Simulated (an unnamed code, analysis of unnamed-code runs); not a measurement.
**AlN (F-43m): Hf_Al, q = 0**

Aim: the structure, spin and electronic states of Hf_Al in AlN (F-43m) with charge 0. The model is a cell of 54 host atoms with 1 Al taken out and 1 Hf put in.

Program: the unnamed code. Level of theory: plane-wave PAW DFT, PBE; relaxation and single points of a defect supercell. Results are calculated unless marked as measured.

## Step 1: The structure

The cell holds 54 atoms: 26 Al, 27 N and 1 Hf. Its edges and angles: a = 9.339 Å, b = 9.339 Å, c = 9.339 Å, α = 60.0°, β = 60.0°, γ = 60.0°. It derives from AlN (space group F-43m). Nearest the centre at fractional (0.333, 0.667, 0.667): Hf35 at 0.00 Å, N30 at 1.91 Å, N18 at 1.91 Å, N36 at 1.91 Å, N34 at 1.91 Å, Al29 at 3.11 Å, Al17 at 3.11 Å, Al21 at 3.11 Å.

Coordinates:

```xyz
54
Lattice="0.0000 6.6037 6.6037 6.6037 0.0000 6.6037 6.6037 6.6037 0.0000" Properties=species:S:1:pos:R:3 pbc="T T T"
Al    0.0000    0.0000    0.0000
N     1.1006    1.1006    1.1006
Al    2.2012    2.2012    0.0000
N     3.3019    3.3019    1.1006
Al    4.4025    4.4025    0.0000
N     5.5031    5.5031    1.1006
Al    2.2012    0.0000    2.2012
N     3.3019    1.1006    3.3019
Al    4.4025    2.2012    2.2012
N     5.5031    3.3019    3.3019
Al    6.6037    4.4025    2.2012
N     7.7044    5.5031    3.3019
Al    4.4025    0.0000    4.4025
N     5.5031    1.1006    5.5031
Al    6.6037    2.2012    4.4025
N     7.7044    3.3019    5.5031
Al    8.8050    4.4025    4.4025
N     9.9056    5.5031    5.5031
Al    0.0000    2.2012    2.2012
N     1.1006    3.3019    3.3019
Al    2.2012    4.4025    2.2012
N     3.3019    5.5031    3.3019
Al    4.4025    6.6037    2.2012
N     5.5031    7.7044    3.3019
Al    2.2012    2.2012    4.4025
N     3.3019    3.3019    5.5031
Al    4.4025    4.4025    4.4025
N     5.5031    5.5031    5.5031
Al    6.6037    6.6037    4.4025
N     7.7044    7.7044    5.5031
Al    4.4025    2.2012    6.6037
N     5.5031    3.3019    7.7044
Al    6.6037    4.4025    6.6037
N     7.7044    5.5031    7.7044
Hf    8.8050    6.6037    6.6037
N     9.9056    7.7044    7.7044
Al    0.0000    4.4025    4.4025
N     1.1006    5.5031    5.5031
Al    2.2012    6.6037    4.4025
N     3.3019    7.7044    5.5031
Al    4.4025    8.8050    4.4025
N     5.5031    9.9056    5.5031
Al    2.2012    4.4025    6.6037
N     3.3019    5.5031    7.7044
Al    4.4025    6.6037    6.6037
N     5.5031    7.7044    7.7044
Al    6.6037    8.8050    6.6037
N     7.7044    9.9056    7.7044
Al    4.4025    4.4025    8.8050
N     5.5031    5.5031    9.9056
Al    6.6037    6.6037    8.8050
N     7.7044    7.7044    9.9056
Al    8.8050    8.8050    8.8050
N     9.9056    9.9056    9.9056
```

The host's dielectric constants go in as inputs: 4.64 for the electrons alone, 8.51 with the ions, computed on the host (DFPT, PBEsol, on the r2SCAN cell), and a cell off the functional's own equilibrium shifts the ionic part.

The cell's shortest repeat is 9.3 Å.

The run is spin-polarised, with the moment locked to 1 μB.

## Step 2: Relaxation, PBE

Each atom starts 0.05 Å or so off its site in a random direction: a symmetric start keeps its symmetry, and would miss off-centre moves and Jahn–Teller distortions. Forces are taken at the zone centre alone. The electron count is odd, so at least one spin is unpaired; this run locks the moment at 1 μB.

q0_M1.relax_smeared/input.yaml reads:

```yaml
crystal:
  lattice:
    - [0.0, 6.60374937, 6.60374937]
    - [6.60374937, 0.0, 6.60374937]
    - [6.60374937, 6.60374937, 0.0]
  atoms:
    - { symbol: Al, position: [0.0, 0.0, 0.0] }
    - { symbol: "N", position: [0.08333333, 0.08333333, 0.08333333] }
    - { symbol: Al, position: [0.0, 0.0, 0.33333333] }
    - { symbol: "N", position: [0.08333333, 0.08333333, 0.41666667] }
    - { symbol: Al, position: [0.0, 0.0, 0.66666667] }
    - { symbol: "N", position: [0.08333333, 0.08333333, 0.75] }
    - { symbol: Al, position: [0.0, 0.33333333, 0.0] }
    - { symbol: "N", position: [0.08333333, 0.41666667, 0.08333333] }
    - { symbol: Al, position: [0.0, 0.33333333, 0.33333333] }
    - { symbol: "N", position: [0.08333333, 0.41666667, 0.41666667] }
    - { symbol: Al, position: [0.0, 0.33333333, 0.66666667] }
    - { symbol: "N", position: [0.08333333, 0.41666667, 0.75] }
    - { symbol: Al, position: [0.0, 0.66666667, 0.0] }
    - { symbol: "N", position: [0.08333333, 0.75, 0.08333333] }
    - { symbol: Al, position: [0.0, 0.66666667, 0.33333333] }
    - { symbol: "N", position: [0.08333333, 0.75, 0.41666667] }
    - { symbol: Al, position: [0.0, 0.66666667, 0.66666667] }
    - { symbol: "N", position: [0.08333333, 0.75, 0.75] }
    - { symbol: Al, position: [0.33333333, 0.0, 0.0] }
    - { symbol: "N", position: [0.41666667, 0.08333333, 0.08333333] }
    - { symbol: Al, position: [0.33333333, 0.0, 0.33333333] }
    - { symbol: "N", position: [0.41666667, 0.08333333, 0.41666667] }
    - { symbol: Al, position: [0.33333333, 0.0, 0.66666667] }
    - { symbol: "N", position: [0.41666667, 0.08333333, 0.75] }
    - { symbol: Al, position: [0.33333333, 0.33333333, 0.0] }
    - { symbol: "N", position: [0.41666667, 0.41666667, 0.08333333] }
    - { symbol: Al, position: [0.33333333, 0.33333333, 0.33333333] }
    - { symbol: "N", position: [0.41666667, 0.41666667, 0.41666667] }
    - { symbol: Al, position: [0.33333333, 0.33333333, 0.66666667] }
    - { symbol: "N", position: [0.41666667, 0.41666667, 0.75] }
    - { symbol: Al, position: [0.33333333, 0.66666667, 0.0] }
    - { symbol: "N", position: [0.41666667, 0.75, 0.08333333] }
    - { symbol: Al, position: [0.33333333, 0.66666667, 0.33333333] }
    - { symbol: "N", position: [0.41666667, 0.75, 0.41666667] }
    - { symbol: Hf, position: [0.33333333, 0.66666667, 0.66666667] }
    - { symbol: "N", position: [0.41666667, 0.75, 0.75] }
    - { symbol: Al, position: [0.66666667, 0.0, 0.0] }
    - { symbol: "N", position: [0.75, 0.08333333, 0.08333333] }
    - { symbol: Al, position: [0.66666667, 0.0, 0.33333333] }
    - { symbol: "N", position: [0.75, 0.08333333, 0.41666667] }
    - { symbol: Al, position: [0.66666667, 0.0, 0.66666667] }
    - { symbol: "N", position: [0.75, 0.08333333, 0.75] }
    - { symbol: Al, position: [0.66666667, 0.33333333, 0.0] }
    - { symbol: "N", position: [0.75, 0.41666667, 0.08333333] }
    - { symbol: Al, position: [0.66666667, 0.33333333, 0.33333333] }
    - { symbol: "N", position: [0.75, 0.41666667, 0.41666667] }
    - { symbol: Al, position: [0.66666667, 0.33333333, 0.66666667] }
    - { symbol: "N", position: [0.75, 0.41666667, 0.75] }
    - { symbol: Al, position: [0.66666667, 0.66666667, 0.0] }
    - { symbol: "N", position: [0.75, 0.75, 0.08333333] }
    - { symbol: Al, position: [0.66666667, 0.66666667, 0.33333333] }
    - { symbol: "N", position: [0.75, 0.75, 0.41666667] }
    - { symbol: Al, position: [0.66666667, 0.66666667, 0.66666667] }
    - { symbol: "N", position: [0.75, 0.75, 0.75] }
  host:
    repeats: [3, 3, 3]
    atoms:
      - { symbol: Al, position: [0.0, 0.0, 0.0] }
      - { symbol: "N", position: [0.25, 0.25, 0.25] }
basis:
  ecutwfc: 420
  xc_grid: 2
hamiltonian:
  xc: pbe
  pseudopotentials: { kind: paw, paw: { folder: soft_1 } }
kpoints:
  mp_grid: { grid: [1, 1, 1] }
magnetization:
  spin_polarized: true
  initial_magnetization: 1
  spin_locking: { lock_magnetization: hard }
scf:
  occupations: { method: fermi_dirac, width: 0.01 }
  max_iter: 60
output:
  forces: true
  charged_corrections:
    epsilon: 4.64
    static_epsilon: 8.51
    defect_position: [0.333333, 0.666667, 0.666667]
relax:
  f_tol: 0.01
  max_steps: 80
  random_displacement: { amplitude: 0.05, seed: 5150 }
checkpoint:
  write: "../q0_M1.relax_smeared.run"
  compress: false
  write_wavefunctions: true
  write_every: 100000
```

Started as:

```
> dft run input.yaml --threads 4 --pin off --max-ram 7536MiB --backend cpu --events-out ev --progress --plain --runs-dir out
```

Numbers of over 12 decimals in the logs are rounded to 6 here.

Log:

```text
[... repeated set-up lines and file paths are left out, and long positions are rounded to six places ...]
Engine: dft, aarch64-unknown-linux-gnu
Pseudopotentials: kind: paw
Pseudopotential: Al, paw, valence charge 3, recommended cutoff 420 eV (normal), soft_1/Al.paw
Pseudopotential: N, paw, valence charge 5, recommended cutoff 420 eV (normal), soft_1/N.paw
Pseudopotential: Hf, paw, valence charge 26, recommended cutoff 420 eV (normal), soft_1/Hf.paw
Functional definition: PBE
  parameter kappa = 0.804
  parameter beta = 0.066725
  exchange = pbe_x(kappa = kappa, mu = beta*pi^2/3)
  correlation = pbe_c(beta = beta)
Crystal: 54 atoms, lattice volume = 575.972 Å³
Basis set: ecut = 420 eV, 11191 PW (Γ), exchange–correlation on 128×128×128 points (8 copies of the dense FFT grid, shifted against one another)
Bands: 174, of which v1, the nominal top of the filled ones, is band 120 counted from 1 (119 counted from 0)
Symmetry: 1 space group operations
k-points: 1
Non-local potential: Al, projectors of the file, l = 0: 2, l = 1: 2, l = 2: 1
Non-local potential: N, projectors of the file, l = 0: 2, l = 1: 2, l = 2: 1
Non-local potential: Hf, projectors of the file, l = 0: 3, l = 1: 2, l = 2: 2, l = 3: 3
PAW form: soft (Blöchl's): semilocal exchange-correlation on the pseudo side does not see the compensation charge
PAW one-centre angular grid: Al, 110 points (default); XC on 64 Gauss nodes
PAW one-centre angular grid: N, 110 points (default); XC on 64 Gauss nodes
PAW one-centre angular grid: Hf, 590 points (default); XC on 64 Gauss nodes
Initial density: superposition of atomic densities (chi_scale 0.1, normalization cell, long waves kept (reshape's long-wave potential 0.43 eV rms))
Starting moments: Σ|m| = 1 μB on 54 of 54 sites
Initial wavefunctions: pseudopotential atomic-orbital guess
Functional: x = pbe(κ = 0.804, μ = 0.219515), c = pbe(β = 0.066725)
SCF iter   1: F=—  HF=-39927.635178 eV  |F-HF|=—  |Δ(HF+E_count)|=         —  Δρ=5.54e-2 (↑5.54e-2 ↓5.40e-2)  dr2=1.47e2  dr2_m=4.36e-2  M=1.000 μB ∫|m|=1.006 μB  β_m=0.30  ethr=3.10e-3  ⟨swp⟩=6.0  Hψ=1534  notcnv=0  defer=46
preconditioner: auto → Kerker (q_TF=auto, 2.356 Å⁻¹)  [metal: Δε(μ)=0.021 eV  Ē_g=12.094 eV  σ=0.010 eV  W_gap=0.49  n_scr=136 (ndim 8)  ℏωp=22.8 eV  f_vac=0.000  D(μ)=49.89/eV (n_scr^D=608)]
spin=Collinear: Kerker preconditioning applied to the charge; magnetization (m = ρ↑ − ρ↓) channel mixes plain (no charge-response kernel on spin).
SCF iter   2: F=—  HF=-40025.650502 eV  |F-HF|=—  |Δ(HF+E_count)|=    9.80e1  Δρ=3.91e-2 (↑3.86e-2 ↓3.91e-2)  dr2=6.88e1  dr2_m=1.85e-2  M=1.000 μB ∫|m|=1.007 μB  β_m=0.61  ethr=3.10e-3  ⟨swp⟩=3.0  Hψ=662  notcnv=0  defer=96
SCF iter   3: F=—  HF=-40130.767995 eV  |F-HF|=—  |Δ(HF+E_count)|=    1.05e2  Δρ=1.69e-2 (↑1.69e-2 ↓1.62e-2)  dr2=1.06e1  dr2_m=4.20e-2  M=1.000 μB ∫|m|=1.193 μB  β_m=0.56  ethr=3.10e-3  ⟨swp⟩=3.0  Hψ=894  notcnv=0  defer=97
SCF iter   4: F=—  HF=-40128.668486 eV  |F-HF|=—  |Δ(HF+E_count)|=    2.10e0  Δρ=9.03e-3 (↑8.45e-3 ↓9.03e-3)  dr2=2.61e0  dr2_m=1.72e-2  M=1.000 μB ∫|m|=1.169 μB  β_m=0.78  ethr=3.10e-3  ⟨swp⟩=3.0  Hψ=637  notcnv=0  defer=97
SCF iter   5: F=—  HF=-40129.344487 eV  |F-HF|=—  |Δ(HF+E_count)|=   6.76e-1  Δρ=4.28e-3 (↑4.28e-3 ↓3.27e-3)  dr2=3.95e-1  dr2_m=8.34e-3  M=1.000 μB ∫|m|=1.089 μB  β_m=0.70  ethr=1.09e-3  ⟨swp⟩=3.0  Hψ=577  notcnv=0  defer=96
SCF iter   6: F=—  HF=-40129.319925 eV  |F-HF|=—  |Δ(HF+E_count)|=   2.46e-2  Δρ=1.50e-3 (↑1.50e-3 ↓1.32e-3)  dr2=6.15e-2  dr2_m=1.15e-3  M=1.000 μB ∫|m|=1.092 μB  β_m=0.79  ethr=1.65e-4  ⟨swp⟩=2.5  Hψ=657  notcnv=0  defer=96
SCF iter   7: F=—  HF=-40129.329572 eV  |F-HF|=—  |Δ(HF+E_count)|=         —  Δρ=4.83e-4 (↑4.17e-4 ↓4.83e-4)  dr2=7.04e-3  dr2_m=1.18e-4  M=1.000 μB ∫|m|=1.089 μB  β_m=0.79  ethr=2.57e-5  ⟨swp⟩=2.5  Hψ=607  notcnv=0  defer=96
Mixer restart at iter 7: flushing history
SCF iter   8: F=—  HF=-40129.332346 eV  |F-HF|=—  |Δ(HF+E_count)|=   2.77e-3  Δρ=2.45e-4 (↑2.45e-4 ↓2.19e-4)  dr2=7.62e-4  dr2_m=2.62e-5  M=1.000 μB ∫|m|=1.092 μB  β_m=0.79  ethr=2.95e-6  ⟨swp⟩=2.0  Hψ=600  notcnv=0  defer=96
SCF iter   9: F=—  HF=-40129.332620 eV  |F-HF|=—  |Δ(HF+E_count)|=   2.74e-4  Δρ=7.46e-5 (↑6.22e-5 ↓7.46e-5)  dr2=1.08e-4  dr2_m=3.45e-6  M=1.000 μB ∫|m|=1.093 μB  β_m=0.79  ethr=3.19e-7  ⟨swp⟩=2.0  Hψ=592  notcnv=0  defer=96
SCF iter  10: F=—  HF=-40129.332654 eV  |F-HF|=—  |Δ(HF+E_count)|=   3.41e-5  Δρ=5.19e-5 (↑4.81e-5 ↓5.19e-5)  dr2=4.82e-5  dr2_m=4.95e-7  M=1.000 μB ∫|m|=1.094 μB  β_m=0.65  ethr=4.53e-8  ⟨swp⟩=2.0  Hψ=570  notcnv=0  defer=96
SCF iter  11: F=—  HF=-40129.332621 eV  |F-HF|=—  |Δ(HF+E_count)|=   3.35e-5  Δρ=1.79e-5 (↑1.79e-5 ↓1.61e-5)  dr2=5.57e-6  dr2_m=1.53e-7  M=1.000 μB ∫|m|=1.095 μB  β_m=0.80  ethr=2.02e-8  ⟨swp⟩=2.0  Hψ=587  notcnv=0  defer=96
SCF iter  12: F=—  HF=-40129.332621 eV  |F-HF|=—  |Δ(HF+E_count)|=   5.01e-7  Δρ=6.05e-6 (↑6.05e-6 ↓5.13e-6)  dr2=7.69e-7  dr2_m=2.41e-8  M=1.000 μB ∫|m|=1.095 μB  β_m=0.90  ethr=2.33e-9  ⟨swp⟩=2.0  Hψ=544  notcnv=0  defer=96
SCF iter  13: F=-40129.332620 eV  HF=-40129.332620 eV  |F-HF|=1.91e-8  |Δ(HF+E_count)|=   6.51e-8  Δρ=1.27e-6 (↑1.25e-6 ↓1.27e-6)  dr2=4.71e-8  dr2_m=2.02e-10  M=1.000 μB ∫|m|=1.095 μB  ethr=3.22e-10  ⟨swp⟩=1.0  Hψ=937  notcnv=0
SCF 1 converged in 13 iterations: F = -40129.332620 eV  dr2 = 4.71e-8
  greatest PAW one-centre occupation: 0.999 electrons in one spin orbital (limit 2), on the Hf atom at site 34 (counted from 0), in its partial waves of l = 0
relax step   1: F+E_penalty+E_count = -40129.33262045 eV  Δ(F+E_penalty+E_count) = +0.000e0 eV  max|allowed force component| = 4.339e0 eV/Å  Δτ_max = 0.0000 Å  (13 SCF iters, dr2 threshold 2.50e-6 eV, accepted)
[... the SCF cycles and remarks between the steps are left out from here to the last step ...]
relax step   2: F+E_penalty+E_count = -40130.99572991 eV  Δ(F+E_penalty+E_count) = -1.663e0 eV  max|allowed force component| = 1.043e0 eV/Å  Δτ_max = 0.1211 Å  (7 SCF iters, dr2 threshold 1.00e-4 eV, accepted)
relax step   3: F+E_penalty+E_count = -40131.36703348 eV  Δ(F+E_penalty+E_count) = -3.713e-1 eV  max|allowed force component| = 5.274e-1 eV/Å  Δτ_max = 0.1130 Å  (7 SCF iters, dr2 threshold 6.80e-5 eV, accepted)
relax step   4: F+E_penalty+E_count = -40131.37440331 eV  Δ(F+E_penalty+E_count) = -7.370e-3 eV  max|allowed force component| = 2.773e-1 eV/Å  Δτ_max = 0.1222 Å  (9 SCF iters, dr2 threshold 1.74e-5 eV, accepted)
relax step   5: F+E_penalty+E_count = -40131.43581141 eV  Δ(F+E_penalty+E_count) = -6.141e-2 eV  max|allowed force component| = 2.684e-1 eV/Å  Δτ_max = 0.0989 Å  (8 SCF iters, dr2 threshold 1.97e-5 eV, accepted)
relax step   6: F+E_penalty+E_count = -40131.41190107 eV  Δ(F+E_penalty+E_count) = +2.391e-2 eV  max|allowed force component| = 1.042e-1 eV/Å  Δτ_max = 0.0983 Å  (8 SCF iters, dr2 threshold 1.99e-5 eV, rejected (line search))
relax step   7: F+E_penalty+E_count = -40131.43271108 eV  Δ(F+E_penalty+E_count) = +3.100e-3 eV  max|allowed force component| = 2.191e-1 eV/Å  Δτ_max = 0.0201 Å  (10 SCF iters, rejected (line search))
relax step   8: F+E_penalty+E_count = -40131.44257270 eV  Δ(F+E_penalty+E_count) = -6.761e-3 eV  max|allowed force component| = 9.601e-2 eV/Å  Δτ_max = 0.0099 Å  (8 SCF iters, accepted)
relax step   9: F+E_penalty+E_count = -40130.75234628 eV  Δ(F+E_penalty+E_count) = +6.902e-1 eV  max|allowed force component| = 1.759e0 eV/Å  Δτ_max = 0.0974 Å  (9 SCF iters, dr2 threshold 1.18e-6 eV, rejected (line search))
relax step  10: F+E_penalty+E_count = -40131.44483383 eV  Δ(F+E_penalty+E_count) = -2.261e-3 eV  max|allowed force component| = 1.030e-1 eV/Å  Δτ_max = 0.0169 Å  (10 SCF iters, accepted)
relax step  11: F+E_penalty+E_count = -40131.44330557 eV  Δ(F+E_penalty+E_count) = +1.528e-3 eV  max|allowed force component| = 1.067e-1 eV/Å  Δτ_max = 0.0112 Å  (7 SCF iters, dr2 threshold 1.36e-6 eV, rejected (line search))
relax step  12: F+E_penalty+E_count = -40131.44516657 eV  Δ(F+E_penalty+E_count) = -3.327e-4 eV  max|allowed force component| = 6.158e-2 eV/Å  Δτ_max = 0.0056 Å  (7 SCF iters, accepted)
relax step  13: F+E_penalty+E_count = -40131.44604978 eV  Δ(F+E_penalty+E_count) = -8.832e-4 eV  max|allowed force component| = 8.996e-3 eV/Å  Δτ_max = 0.0044 Å  (5 SCF iters, dr2 threshold 1.36e-6 eV, accepted)
iter 1 solved again at ethr=7.69e-11 eV; its pass at ethr=3.10e-3 eV (dr2=1.84e-7 eV) is discarded
SCF iter   1: F=—  HF=-40131.446050 eV  |F-HF|=—  |Δ(HF+E_count)|=         —  Δρ=3.06e-6 (↑3.06e-6 ↓2.73e-6)  dr2=1.84e-7  dr2_m=2.33e-9  M=1.000 μB ∫|m|=1.104 μB  β_m=0.65  ethr=7.69e-11  ⟨swp⟩=1.0  Hψ=974  notcnv=0  defer=88
SCF iter   2: F=—  HF=-40131.446050 eV  |F-HF|=—  |Δ(HF+E_count)|=   1.15e-8  Δρ=1.50e-6 (↑1.50e-6 ↓1.44e-6)  dr2=4.16e-8  dr2_m=5.40e-10  M=1.000 μB ∫|m|=1.104 μB  β_m=0.43  ethr=7.69e-11  ⟨swp⟩=2.0  Hψ=584  notcnv=0  defer=88
iter 3 did not close the SCF: its close was put off for a magnetic moment that had not settled (scf_convergence_deferred on its scf_iter line)
SCF iter   3: F=-40131.446050 eV  HF=-40131.446050 eV  |F-HF|=3.83e-9  |Δ(HF+E_count)|=   1.32e-8  Δρ=1.03e-6 (↑1.03e-6 ↓9.47e-7)  dr2=2.57e-8  dr2_m=3.58e-10  M=1.000 μB ∫|m|=1.104 μB  β_m=0.57  ethr=1.74e-11  ⟨swp⟩=2.0  Hψ=975  notcnv=0
SCF iter   4: F=-40131.446050 eV  HF=-40131.446050 eV  |F-HF|=2.84e-10  |Δ(HF+E_count)|=   1.99e-9  Δρ=3.92e-7 (↑3.92e-7 ↓3.71e-7)  dr2=3.47e-9  dr2_m=3.81e-11  M=1.000 μB ∫|m|=1.104 μB  ethr=1.08e-11  ⟨swp⟩=2.0  Hψ=920  notcnv=0
SCF 14 converged in 4 iterations: F = -40131.446050 eV  dr2 = 3.47e-9
relax step  14: F+E_penalty+E_count = -40131.44604995 eV  Δ(F+E_penalty+E_count) = -1.630e-7 eV  max|allowed force component| = 8.777e-3 eV/Å  Δτ_max = 0.0000 Å  (4 SCF iters, accepted)
NSCF: frozen V_eff on 1 k-points
the band table was solved once a step of the walk had ended and its energy, with any forces and stress, was formed, with the checks that follow a solve (1690 applications of the Hamiltonian). They found nothing against the state; [...]
SCF converged after 4 iterations
Magnetization: 1.0000 μB (120.0000 up, 119.0000 down)
Absolute magnetization: 1.1034 μB (∫|ρ↑−ρ↓|, with the PAW one-centre terms)
Spin contamination: 0.0028 ħ² per cell (⟨S²⟩ above its minimum at these occupations)
Per-site moments (μB) at R_I (Å): [(0.000202735, 0.785117), (0.00385522, 0.785109), (0.000194936, 0.785163), [... 51 left out ...]
Free energy (F): -40131.446050 eV
Harris-Foulkes:  -40131.446050 eV  (|F-HF|=2.84e-10)
Internal energy: -40131.446050 eV  (E = F + TS)
E sigma→0 (E₀):  -40131.446050 eV
Fermi energy:    11.034564 (↑ 11.098406, ↓ 9.288999) eV
--- Per-component energies (eV) ---
  E_band       = 248.065384
  E_kinetic    = 4625.909916
  E_local      = -15956.224111  (includes V_loc(G=0)·N_el)
  E_nonlocal   = 1249.473281
  E_hartree    = 7076.785639
  E_xc         = -2901.792108
  E_vxc        = -3112.483767  (∫ρ·V_xc dr)
  E_paw        = -23372.792637  (= ΣΔE_a)
  E_vpaw       = -712.204225  (= ΣTr[D̂ρ^β])
  E_aug_tail   = 0.023383  (compensation charges beyond the density's cutoff)
  E_ewald      = -10852.829414
  E_smearing   = -0.000000  (= −TS)
  E_closure    = -0.000000  (closes the sum)
  Σ components = -40131.446050   (vs F -40131.446050, Δ=0.00e0)
--- Forces (eV/Å), atoms counted from 1 ---
  atom   1  Al    -0.00152414    -0.00052448     0.00043298
  atom   2  N      0.00095961     0.00065280    -0.00057139
  [... 15 atoms left out ...]
  atom  18  N      0.00776177     0.00067039    -0.00690534
  [... 4 atoms left out ...]
  atom  23  Al     0.00309406     0.00149662    -0.00130995
  [... 1 atom left out ...]
  atom  25  Al     0.00038365    -0.00159823    -0.00103605
  [... 4 atoms left out ...]
  atom  30  N     -0.00225327     0.00153968    -0.00087408
  atom  31  Al     0.00095672    -0.00192455     0.00008746
  [... 2 atoms left out ...]
  atom  34  N     -0.00149472     0.00877693     0.00128549
  atom  35  Hf     0.00055794    -0.00529533     0.00008867
  atom  36  N      0.00093985     0.00178269     0.00225761
  [... 10 atoms left out ...]
  atom  47  Al     0.00303305    -0.00145710    -0.00132593
  [... 5 atoms left out ...]
  atom  53  Al     0.00177479    -0.00187914    -0.00334884
  [... 1 atom left out ...]
  max |Σ_I F_I| component: 2.15e-5 eV/Å
--- Band table (eV) ---
  k-point 0 ↑: bands = ["-52.4666", "-21.4112", "-21.4111", "-21.3008", [... 166 left out ...] "17.5552", "17.6632", "17.6632", "18.1072"]
  k-point 0 ↓: bands = ["-52.4286", "-21.3827", "-21.3825", "-21.1980", [... 166 left out ...] "17.5895", "17.6894", "17.6895", "18.2637"]
--- Relaxed structure (14 steps of the walk, 10 accepted, 0 SCFs on fresh bases) ---
  F+E_penalty+E_count = -40131.44604995 eV   max|allowed force component| = 8.777e-3 eV/Å
  atoms:
    - { symbol: Al, position: [-0.000457, 0.000315, 0.000226] }
    - { symbol: N, position: [0.083460, 0.083362, 0.083256] }
    [... 15 atoms left out ...]
    - { symbol: N, position: [0.068835, 0.754947, 0.754703] }
    [... 4 atoms left out ...]
    - { symbol: Al, position: [0.331892, 0.005854, 0.666855] }
    [... 1 atom left out ...]
    - { symbol: Al, position: [0.331871, 0.328817, 0.005824] }
    [... 4 atoms left out ...]
    - { symbol: N, position: [0.418519, 0.397794, 0.758553] }
    - { symbol: Al, position: [0.331868, 0.666928, 0.005826] }
    [... 2 atoms left out ...]
    - { symbol: N, position: [0.418361, 0.758644, 0.397791] }
    - { symbol: Hf, position: [0.343970, 0.663128, 0.663208] }
    - { symbol: N, position: [0.418517, 0.758571, 0.758551] }
    [... 10 atoms left out ...]
    - { symbol: Al, position: [0.668806, 0.338957, 0.662787] }
    [... 5 atoms left out ...]
    - { symbol: Al, position: [0.668809, 0.662887, 0.662786] }
    [... 1 atom left out ...]
```

It took 2.6 min on 4 threads of Arm Neoverse N1, shared host; peak memory 0.97 GiB.

(Part 1 of 2 ends here.)

[Logs are printed without paths, hosts, clocks, repeated set-up lines and the standing remarks that a program may print on its own settings, such as how far it seeks lower states.]

[Hosts, paths, dates, database ids (printed as entryN), source tags and the programs' standing remarks are cut or masked in the printed files.]

[A defect's name tells the site on which it was built; relaxed atoms can leave that site.]

[For some hosts the program warned that the k-mesh of the response run may be too coarse for force constants and the static dielectric constant; such warnings are not shown here.]
